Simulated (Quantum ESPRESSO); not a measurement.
# TePb (Fm-3m): potentials for phonons, part 2 of 3

Wanted: the same phonon run on TePb (Fm-3m) at several levels.

Quantum ESPRESSO 7.5; DFT LDA, scalar-relativistic, plane waves, GBRV ultrasoft pseudopotentials.

So far. Step 2 (A probe with smearing): A gap of 0.62 eV opens on this mesh, so the crystal is taken as an insulator; the start stands at -1.8 GPa. Step 4 (Self-consistent run for the response): The cell stands at 0.02 GPa, close enough for phonons. The relaxed cell has a = 6.374 Å (conventional setting).

### Step 5. Linear response at Γ

At q = 0 one unit cell holds all displacements; symmetry groups them into irreducible representations that are solved one by one. The response to a field gives ε∞ and the Born charges, which polar modes need.

ph.in reads:

```
phonons
&inputph
   prefix = 'x'
   outdir = './tmp'
   fildyn = 'g.dyn'
   tr2_ph = 1.0d-18
   epsil = .true.
/
0.000000000000 0.000000000000 0.000000000000
```

Started as:

```bash
OMP_NUM_THREADS=1 mpirun -n 4 ph.x -nk 4 -in ph.in > ph.out
```

Output:

```text
[banners, grids, parts of the stress and lines that vanish by symmetry left out]
[banner, memory and clock lines left out]
Program PHONON v.7.5

     ./tmp/x.save/

     IMPORTANT: XC functional enforced from input :
     Exchange-correlation= PZ
                           (   1   1   0   0   0   0   0)
     Any further DFT definition will be discarded
     Please, verify this is what you really want

     G-vector sticks info

     Check: negative core charge=   -0.000002

     negative rho (up, down):  1.605E-02 0.000E+00
     Reading collected, re-writing distributed wavefunctions in ./tmp/

     Number and degeneracy of irreps per q-point
       N         xq(1)         xq(2)         xq(3)   N irreps
       1   0.000000000   0.000000000   0.000000000       2
        3   3

     Calculation of q =    0.0000000   0.0000000   0.0000000

     phonons

     bravais-lattice index     =            0
     lattice parameter (alat)  =       8.5170  a.u.
     unit-cell volume          =     436.8654 (a.u.)^3
     number of atoms/cell      =            2
     number of atomic types    =            2
     kinetic-energy cut-off    =      40.0000  Ry
     charge density cut-off    =     240.0000  Ry
     convergence threshold     =      1.0E-18
     beta                      =       0.7000
     number of iterations used =            4
     Exchange-correlation= PZ
                           (   1   1   0   0   0   0   0)

     celldm(1)=    8.51702  celldm(2)=    0.00000  celldm(3)=    0.00000
     celldm(4)=    0.00000  celldm(5)=    0.00000  celldm(6)=    0.00000

     crystal axes: (cart. coord. in units of alat)
               a(1) = (  0.0000  0.7071  0.7071 )
               a(2) = (  0.7071  0.0000  0.7071 )
               a(3) = (  0.7071  0.7071  0.0000 )

     reciprocal axes: (cart. coord. in units 2 pi/alat)
               b(1) = ( -0.7071  0.7071  0.7071 )
               b(2) = (  0.7071 -0.7071  0.7071 )
               b(3) = (  0.7071  0.7071 -0.7071 )

     Atoms inside the unit cell:

     Cartesian axes

     site n.  atom      mass           positions (alat units)
        1  Te    127.6000   tau(    1) = (    0.70711    0.70711    0.70711  )
        2  Pb    207.2000   tau(    2) = (    0.00000    0.00000    0.00000  )

     Computing dynamical matrix for
                    q = (   0.0000000   0.0000000   0.0000000 )

     49 Sym.Ops. (with q -> -q+G )

     G cutoff =  440.9878  (  27317 G-vectors)     FFT grid: ( 45, 45, 45)
     G cutoff =  293.9919  (  15009 G-vectors)  smooth grid: ( 36, 36, 36)
     number of k points=    16
                       cart. coord. in units 2pi/alat
        k(    1) = (   0.0000000   0.0000000   0.0000000), wk =   0.0092593
        k(    2) = (   0.1178511   0.1178511  -0.1178511), wk =   0.0740741
        k(    3) = (   0.2357023   0.2357023  -0.2357023), wk =   0.0740741
        [... further k-points left out ...]

     PseudoPot. # 1 for Te read from file:
     ./pseudo/Te.upf
     Pseudo is Ultrasoft + core correction, Zval =  6.0
     Using radial grid of  891 points,  5 beta functions with:
                l(1) =   0
                l(2) =   0
                l(3) =   1
                l(4) =   1
                l(5) =   2
     Q(r) pseudized with  6 coefficients,  rinner =    1.800   1.800   1.800
                                                       1.800   1.800

     PseudoPot. # 2 for Pb read from file:
     ./pseudo/Pb.upf
     Pseudo is Ultrasoft + core correction, Zval = 14.0
     Using radial grid of  899 points,  6 beta functions with:
                l(1) =   0
                l(2) =   0
                l(3) =   1
                l(4) =   1
                l(5) =   2
                l(6) =   2
     Q(r) pseudized with  6 coefficients,  rinner =    1.000   1.000   1.000
                                                       1.000   1.000

     Mode symmetry, O_h (m-3m)  point group:

     Electric field:
     Dielectric constant
     Born effective charges as d Force / d E

     Atomic displacements:
     There are    2 irreducible representations

     Representation     1      3 modes -  To be done

     Representation     2      3 modes -  To be done

     Alpha used in Ewald sum =   2.3000

     negative rho (up, down):  1.605E-02 0.000E+00

     Electric Fields Calculation

      iter #   1   av.it.:   7.7
      thresh= 1.000E-02 alpha_mix =  0.700 |ddv_scf|^2 =  3.543E-07

      iter #   2   av.it.:  15.3
      thresh= 5.952E-05 alpha_mix =  0.700 |ddv_scf|^2 =  5.795E-08

      iter #   3   av.it.:  15.2
      thresh= 2.407E-05 alpha_mix =  0.700 |ddv_scf|^2 =  2.911E-09

      iter #   4   av.it.:  15.1
      thresh= 5.395E-06 alpha_mix =  0.700 |ddv_scf|^2 =  7.581E-11

      iter #   5   av.it.:  15.2
      thresh= 8.707E-07 alpha_mix =  0.700 |ddv_scf|^2 =  6.146E-13

      iter #   6   av.it.:  14.8
      thresh= 7.839E-08 alpha_mix =  0.700 |ddv_scf|^2 =  1.443E-15

      iter #   7   av.it.:  15.6
      thresh= 3.798E-09 alpha_mix =  0.700 |ddv_scf|^2 =  5.088E-17

      iter #   8   av.it.:  15.9
      thresh= 7.133E-10 alpha_mix =  0.700 |ddv_scf|^2 =  2.607E-19

     End of electric fields calculation

          Dielectric constant in cartesian axis

          (      39.406420910       0.000000000       0.000000000 )
          (       0.000000000      39.406420910       0.000000000 )
          (       0.000000000       0.000000000      39.406420910 )

          Effective charges (d Force / dE) in cartesian axis without acoustic sum rule applied (asr)

           atom    1  Te    Mean Z*:       -5.72971
      Ex  (       -5.72971        0.00000        0.00000 )
      Ey  (        0.00000       -5.72971        0.00000 )
      Ez  (        0.00000        0.00000       -5.72971 )
           atom    2  Pb    Mean Z*:        5.66095
      Ex  (        5.66095       -0.00000        0.00000 )
      Ey  (       -0.00000        5.66095        0.00000 )
      Ez  (       -0.00000        0.00000        5.66095 )

          Effective charges Sum: Mean:       -0.06876
             -0.06876        0.00000        0.00000
              0.00000       -0.06876        0.00000
              0.00000        0.00000       -0.06876

          Effective charges (d Force / dE) in cartesian axis with asr applied:
           atom    1  Te    Mean Z*:       -5.69533
      E*x (       -5.69533        0.00000        0.00000 )
      E*y (        0.00000       -5.69533       -0.00000 )
      E*z (        0.00000       -0.00000       -5.69533 )
           atom    2  Pb    Mean Z*:        5.69533
      E*x (        5.69533       -0.00000       -0.00000 )
      E*y (       -0.00000        5.69533        0.00000 )
      E*z (       -0.00000        0.00000        5.69533 )

     Representation #   1 modes #   1   2   3

     Self-consistent Calculation

      iter #   1   av.it.:   8.1
      thresh= 1.000E-02 alpha_mix =  0.700 |ddv_scf|^2 =  1.587E-06

      iter #   2   av.it.:  16.0
      thresh= 1.260E-04 alpha_mix =  0.700 |ddv_scf|^2 =  6.197E-07

      iter #   3   av.it.:  15.3
      thresh= 7.872E-05 alpha_mix =  0.700 |ddv_scf|^2 =  3.992E-10

      iter #   4   av.it.:  16.4
      thresh= 1.998E-06 alpha_mix =  0.700 |ddv_scf|^2 =  2.068E-11

      iter #   5   av.it.:  16.4
      thresh= 4.547E-07 alpha_mix =  0.700 |ddv_scf|^2 =  7.848E-13

      iter #   6   av.it.:  15.7
      thresh= 8.859E-08 alpha_mix =  0.700 |ddv_scf|^2 =  1.368E-15

[...]
End of self-consistent calculation

     Convergence has been achieved

     Representation #   2 modes #   4   5   6

     Self-consistent Calculation

[...]
iter #   2   av.it.:  15.5
      thresh= 1.715E-05 alpha_mix =  0.700 |ddv_scf|^2 =  5.027E-09

      iter #   3   av.it.:  16.0
      thresh= 7.090E-06 alpha_mix =  0.700 |ddv_scf|^2 =  2.653E-10

      iter #   4   av.it.:  16.3
      thresh= 1.629E-06 alpha_mix =  0.700 |ddv_scf|^2 =  8.787E-12

      iter #   5   av.it.:  16.4
      thresh= 2.964E-07 alpha_mix =  0.700 |ddv_scf|^2 =  3.952E-14

      iter #   6   av.it.:  15.9
      thresh= 1.988E-08 alpha_mix =  0.700 |ddv_scf|^2 =  6.843E-16

      iter #   7   av.it.:  16.2
      thresh= 2.616E-09 alpha_mix =  0.700 |ddv_scf|^2 =  8.971E-18

      iter #   8   av.it.:  16.6
      thresh= 2.995E-10 alpha_mix =  0.700 |ddv_scf|^2 =  8.469E-20

     End of self-consistent calculation

     Convergence has been achieved

     Number of q in the star =    1
     List of q in the star:
          1   0.000000000   0.000000000   0.000000000

          Dielectric constant in cartesian axis

          (      39.406420910       0.000000000       0.000000000 )
          (       0.000000000      39.406420910       0.000000000 )
          (       0.000000000       0.000000000      39.406420910 )

          Effective charges (d Force / dE) in cartesian axis without acoustic sum rule applied (asr)

           atom    1  Te    Mean Z*:       -5.72971
      Ex  (       -5.72971        0.00000        0.00000 )
      Ey  (        0.00000       -5.72971        0.00000 )
      Ez  (        0.00000        0.00000       -5.72971 )
           atom    2  Pb    Mean Z*:        5.66095
      Ex  (        5.66095       -0.00000        0.00000 )
      Ey  (       -0.00000        5.66095        0.00000 )
      Ez  (       -0.00000        0.00000        5.66095 )

          Effective charges Sum: Mean:       -0.06876
             -0.06876        0.00000        0.00000
              0.00000       -0.06876        0.00000
              0.00000        0.00000       -0.06876

          Effective charges (d Force / dE) in cartesian axis with asr applied:
           atom    1  Te    Mean Z*:       -5.69533
      E*x (       -5.69533        0.00000        0.00000 )
      E*y (        0.00000       -5.69533       -0.00000 )
      E*z (        0.00000       -0.00000       -5.69533 )
           atom    2  Pb    Mean Z*:        5.69533
      E*x (        5.69533       -0.00000       -0.00000 )
      E*y (       -0.00000        5.69533        0.00000 )
      E*z (       -0.00000        0.00000        5.69533 )

     Diagonalizing the dynamical matrix

     q = (    0.000000000   0.000000000   0.000000000 )

 **************************************************************************
     freq (    1) =      -0.141928 [THz] =      -4.734224 [cm-1]
     freq (    2) =      -0.141928 [THz] =      -4.734224 [cm-1]
     freq (    3) =      -0.141928 [THz] =      -4.734224 [cm-1]
     freq (    4) =       0.987893 [THz] =      32.952578 [cm-1]
     freq (    5) =       0.987893 [THz] =      32.952578 [cm-1]
     freq (    6) =       0.987893 [THz] =      32.952578 [cm-1]
 **************************************************************************

     Mode symmetry, O_h (m-3m)  point group:

     freq (   1-   3) =         -4.7  [cm-1]   --> T_1u G_15  G_4- I
     freq (   4-   6) =         33.0  [cm-1]   --> T_1u G_15  G_4- I
```

Elapsed: 75 s, on 4 MPI ranks of Arm Neoverse V1, shared host; 5 min of CPU time.

Read from the output:

```
miss of the charge sum rule                                       : 0.06876 e
largest acoustic frequency at the zone centre before the sum rule : -4.73 cm⁻¹
highest optical zone-centre mode (no LO-TO term)                  : 32.95 cm⁻¹
lowest optical zone-centre mode                                   : 32.95 cm⁻¹
mean high-frequency dielectric constant                           : 39.41
largest Born charge in size (third of the trace)                  : 5.730 e
```

Born charge (rows field, columns displacement), before the sum rule (e), principal values of the symmetric part by kind of site:

| atom | atoms with these values | low | middle | high | mean |
| --- | --- | --- | --- | --- | --- |
| Te1 | 1 | -5.73 | -5.73 | -5.73 | -5.73 |
| Pb2 | 1 | 5.66 | 5.66 | 5.66 | 5.66 |

In full for Te1:

```
-5.73  0.00  0.00
 0.00 -5.73  0.00
 0.00  0.00 -5.73
```

High-frequency dielectric tensor:

```
39.41  0.00  0.00
 0.00 39.41  0.00
 0.00  0.00 39.41
```

The acoustic modes at Γ come out as far as 4.7 cm⁻¹ from zero, where they should vanish, a small numerical error; the Born charges miss their sum rule by 0.069 e, too much: mesh or cutoff is short for the field response.

### Step 6. Modes with the sum rule

A rigid shift of the crystal must cost nothing, but grids and finite bases break this; the acoustic sum rule is imposed before the matrix is diagonalised again. With Born charges the intensities follow, and the static dielectric tensor.

dynmat.in reads:

```
&input
   fildyn = 'g.dyn'
   asr = 'simple'
   fileig = 'dynmat.eig'
   lperm = .true.
/
```

Started as:

```bash
dynmat.x -in dynmat.in > dynmat.out
```

Output:

```text
[banner, memory and clock lines left out]
Program DYNMAT v.7.5

     Reading Dynamical Matrix from file g.dyn
     ...Force constants read
     ...epsilon and Z* read
     A direction for q was not specified:TO-LO splitting will be absent

     Polarizability (A^3 units)
     multiply by 0.072453 for Clausius-Mossotti correction
       197.854072    0.000000    0.000000
         0.000000  197.854072    0.000000
         0.000000    0.000000  197.854072

     IR activities are in (D/A)^2/amu units

# mode   [cm-1]    [THz]      IR
    1     -0.00   -0.0000    0.0000
    2      0.00    0.0000    0.0000
    3      0.00    0.0000    0.0000
    4     33.27    0.9975    9.4766
    5     33.27    0.9975    9.4766
    6     33.27    0.9975    9.4766

Electronic dielectric permittivity tensor (relative, adimensional)
        39.406421    0.000000    0.000000
         0.000000   39.406421    0.000000
         0.000000    0.000000   39.406421

 ... with zone-center polar mode contributions
       321.432923    0.000000    0.000000
         0.000000  321.432923   -0.000000
         0.000000   -0.000000  321.432923
```

Run time: 0.45 s. Hardware: 1 thread.

This step gave:

```yaml
highest_optical_zone_centre_mode_no_lo_to_term: 33.27 cm⁻¹
lowest_optical_zone_centre_mode: 33.27 cm⁻¹
mean_static_dielectric_constant: 321.4
```

Unit eigenvectors of the mass-weighted matrix after the sum rule; no LO-TO term. The modes at Γ (shares of kinetic energy by element, %):

| mode | frequency (cm⁻¹) | symmetry | Te % | Pb % |
| --- | --- | --- | --- | --- |
| 1 | 0.0 | acoustic | 38 | 62 |
| 2 | 0.0 | acoustic | 38 | 62 |
| 3 | 0.0 | acoustic | 38 | 62 |
| 4 | 33.3 | T1u | 62 | 38 |
| 5 | 33.3 | T1u | 62 | 38 |
| 6 | 33.3 | T1u | 62 | 38 |

Displacements in mode 6 (33.3 cm⁻¹), the largest set to 1:
```
Te1  0.00  0.00  1.00
Pb2  0.00  0.00 -0.62
```

Degenerate modes summed, no LO-TO term. Infrared lines, with heights relative to the strongest:

| position (cm⁻¹) | lines merged | label | IR intensity, relative |
| --- | --- | --- | --- |
| 33 | 3 | T1u | 100 |

Static dielectric tensor (ions relaxed, fixed cell):

```
321.4   0.0   0.0
  0.0 321.4   0.0
  0.0   0.0 321.4
```

The rule also moves an optical mode by 0.3 cm⁻¹.

### Step 7. Modes along a direction of q (1 0 0)

A longitudinal polar mode sets up a macroscopic field that stiffens it; the term hangs on the direction from which q goes to zero.

dynmat.in reads:

```
&input
   fildyn = 'g.dyn'
   asr = 'simple'
   fileig = 'dynmat.eig'
   q(1) = 1.0
   q(2) = 0.0
   q(3) = 0.0
/
```

Started as:

```bash
dynmat.x -in dynmat.in > dynmat.out
```

Output:

```text
[banner, memory and clock lines left out]
Program DYNMAT v.7.5

     Reading Dynamical Matrix from file g.dyn
     ...Force constants read
     ...epsilon and Z* read

     Polarizability (A^3 units)
     multiply by 0.072453 for Clausius-Mossotti correction
       197.854072    0.000000    0.000000
         0.000000  197.854072    0.000000
         0.000000    0.000000  197.854072

     IR activities are in (D/A)^2/amu units

# mode   [cm-1]    [THz]      IR
    1     -0.00   -0.0000    0.0000
    2     -0.00   -0.0000    0.0000
    3      0.00    0.0000    0.0000
    4     33.27    0.9975    9.4766
    5     33.27    0.9975    9.4766
    6     95.03    2.8488    9.4766
```

Run time: 0.45 s. Hardware: 1 thread.

This step gave:

- highest mode moved by the LO-TO term: 95.03 cm⁻¹

Zone-centre frequencies as printed; negative means imaginary. Modes:

| mode | frequency (cm⁻¹) |
| --- | --- |
| 1 | 0 |
| 2 | 0 |
| 3 | 0 |
| 4 | 33.27 |
| 5 | 33.27 |
| 6 | 95.03 |

The field moves one mode, from 33 to 95 cm⁻¹; the others stay.

### Step 8. Relaxation, LDA, JTH PAW

Each level has its own equilibrium cell, and frequencies belong to that cell.

The potential files change with the level, under the same file names as before.

This step: DFT LDA, scalar-relativistic, plane waves, JTH PAW pseudopotentials (Quantum ESPRESSO 7.5).

relax.in reads:

```
&control
   calculation = 'vc-relax'
   prefix = 'x'
   outdir = './tmp'
   pseudo_dir = './pseudo'
   tprnfor = .true.
   tstress = .true.
   forc_conv_thr = 2.0d-05
   etot_conv_thr = 1.0d-07
   nstep = 40
/
&system
   ibrav = 0
   nat = 2
   ntyp = 2
   ecutwfc = 48
   ecutrho = 240.0
   occupations = 'fixed'
   nbnd = 12
/
&electrons
   conv_thr = 1.0d-11
   mixing_beta = 0.7
   electron_maxstep = 100
/
&ions
/
&cell
   press_conv_thr = 0.2
/
ATOMIC_SPECIES
 Te    127.6000  Te.upf
 Pb    207.2000  Pb.upf
CELL_PARAMETERS angstrom
     0.000000000    3.186938433    3.186938433
     3.186938433    0.000000000    3.186938433
     3.186938433    3.186938433    0.000000000
ATOMIC_POSITIONS crystal
 Te     0.500000000   0.500000000   0.500000000
 Pb     0.000000000   0.000000000   0.000000000
K_POINTS automatic
 8 8 8 0 0 0
```

Started as:

```bash
OMP_NUM_THREADS=1 mpirun -n 4 pw.x -nk 4 -in relax.in > relax.out
```

Output:

```text
[banners, grids, parts of the stress and lines that vanish by symmetry left out]
[banner, memory and clock lines left out]
Program PWSCF v.7.5

[...]
kinetic-energy cutoff     =      48.0000  Ry
     charge density cutoff     =     240.0000  Ry
     scf convergence threshold =      1.0E-11
[...]
energy convergence thresh.=      1.0E-07
     force convergence thresh. =      2.0E-05
     press convergence thresh. =      2.0E-01
     Exchange-correlation= SLA PW NOGX NOGC
                           (   1   4   0   0   0   0   0)
[...]
48 Sym. Ops., with inversion, found
[...]
number of k points=    29
[...]
End of self-consistent calculation
[...]
highest occupied, lowest unoccupied level (ev):     7.3681    7.9064
!    total energy              =   -1199.55511458 Ry
[...]
convergence has been achieved in  16 iterations
[...]
press convergence thresh. =      2.0E-01
     Exchange-correlation= SLA PW NOGX NOGC
                           (   1   4   0   0   0   0   0)
[...]
48 Sym. Ops., with inversion, found
[...]
number of k points=    29
[...]
c_bands:  1 eigenvalues not converged
     c_bands:  1 eigenvalues not converged
     c_bands:  1 eigenvalues not converged
     c_bands:  1 eigenvalues not converged
[...]
End of self-consistent calculation
[...]
highest occupied, lowest unoccupied level (ev):     7.3643    7.9031
!    total energy              =   -1199.55511670 Ry
[...]
convergence has been achieved in  17 iterations
[...]
atom    1 type  1   force =    -0.00000000    0.00000000   -0.00000000
     atom    2 type  2   force =     0.00000000    0.00000000    0.00000000
     Total force =     0.000000     Total SCF correction =     0.000000
[...]
total   stress  (Ry/bohr**3)                   (kbar)     P=        0.12
[...]
XML data file, charge density, pseudopotentials, collected wavefunctions
```

Run time: 34 s. Hardware: 4 MPI ranks.

Little changed from the start: no atom moved by 0.005 Å and no cell edge by 0.1 %.

This step gave:

| Property | Result |
| --- | --- |
| volume per atom | 32.38 Å³ |
| pressure | 0.01200 GPa |
| gap on the k-mesh | 0.5388 eV |

### Step 9. Self-consistent run for the response, LDA, JTH PAW

scf.in reads:

```
&control
   calculation = 'scf'
   prefix = 'x'
   outdir = './tmp'
   pseudo_dir = './pseudo'
   tprnfor = .true.
   tstress = .true.
/
&system
   ibrav = 0
   nat = 2
   ntyp = 2
   ecutwfc = 40.0
   ecutrho = 200.0
   occupations = 'fixed'
   nbnd = 12
/
&electrons
   conv_thr = 1.0d-12
   mixing_beta = 0.7
   electron_maxstep = 100
/
ATOMIC_SPECIES
 Te    127.6000  Te.upf
 Pb    207.2000  Pb.upf
CELL_PARAMETERS angstrom
     0.000000000    3.187203891    3.187203891
     3.187203891    0.000000000    3.187203891
     3.187203891    3.187203891    0.000000000
ATOMIC_POSITIONS crystal
 Te     0.500000000   0.500000000   0.500000000
 Pb     0.000000000   0.000000000   0.000000000
K_POINTS automatic
 6 6 6 0 0 0
```

Started as:

```bash
OMP_NUM_THREADS=1 mpirun -n 4 pw.x -nk 4 -in scf.in > scf.out
```

Output:

```text
[banners, grids, parts of the stress and lines that vanish by symmetry left out]
[banner, memory and clock lines left out]
Program PWSCF v.7.5

[...]
kinetic-energy cutoff     =      40.0000  Ry
     charge density cutoff     =     200.0000  Ry
     scf convergence threshold =      1.0E-12
[...]
Exchange-correlation= SLA PW NOGX NOGC
                           (   1   4   0   0   0   0   0)
[...]
48 Sym. Ops., with inversion, found
[...]
number of k points=    16
[...]
End of self-consistent calculation
[...]
highest occupied, lowest unoccupied level (ev):     7.3642    7.9028
!    total energy              =   -1199.55466729 Ry
[...]
convergence has been achieved in  19 iterations
[...]
atom    1 type  1   force =    -0.00000000    0.00000000    0.00000000
     atom    2 type  2   force =     0.00000000    0.00000000    0.00000000
     Total force =     0.000000     Total SCF correction =     0.000000
[...]
total   stress  (Ry/bohr**3)                   (kbar)     P=       -0.99
[...]
XML data file, charge density, pseudopotentials, collected wavefunctions
```

Elapsed: 6 s, on 4 MPI ranks; 24 s of CPU time.

This step gave:

| Quantity | Value |
| --- | --- |
| pressure | -0.09900 GPa |
| gap on the k-mesh | 0.5386 eV |

(Part 2 of 3 ends here.)

[Host names and launcher messages were left out of these logs when they were recorded.]

[Logs are printed without paths, hosts, clocks, repeated set-up lines and the standing remarks that a program may print on its own settings, such as how far it seeks lower states.]

[Hosts, paths, dates, database ids (printed as entryN), source tags and the programs' standing remarks are cut or masked in the printed files.]
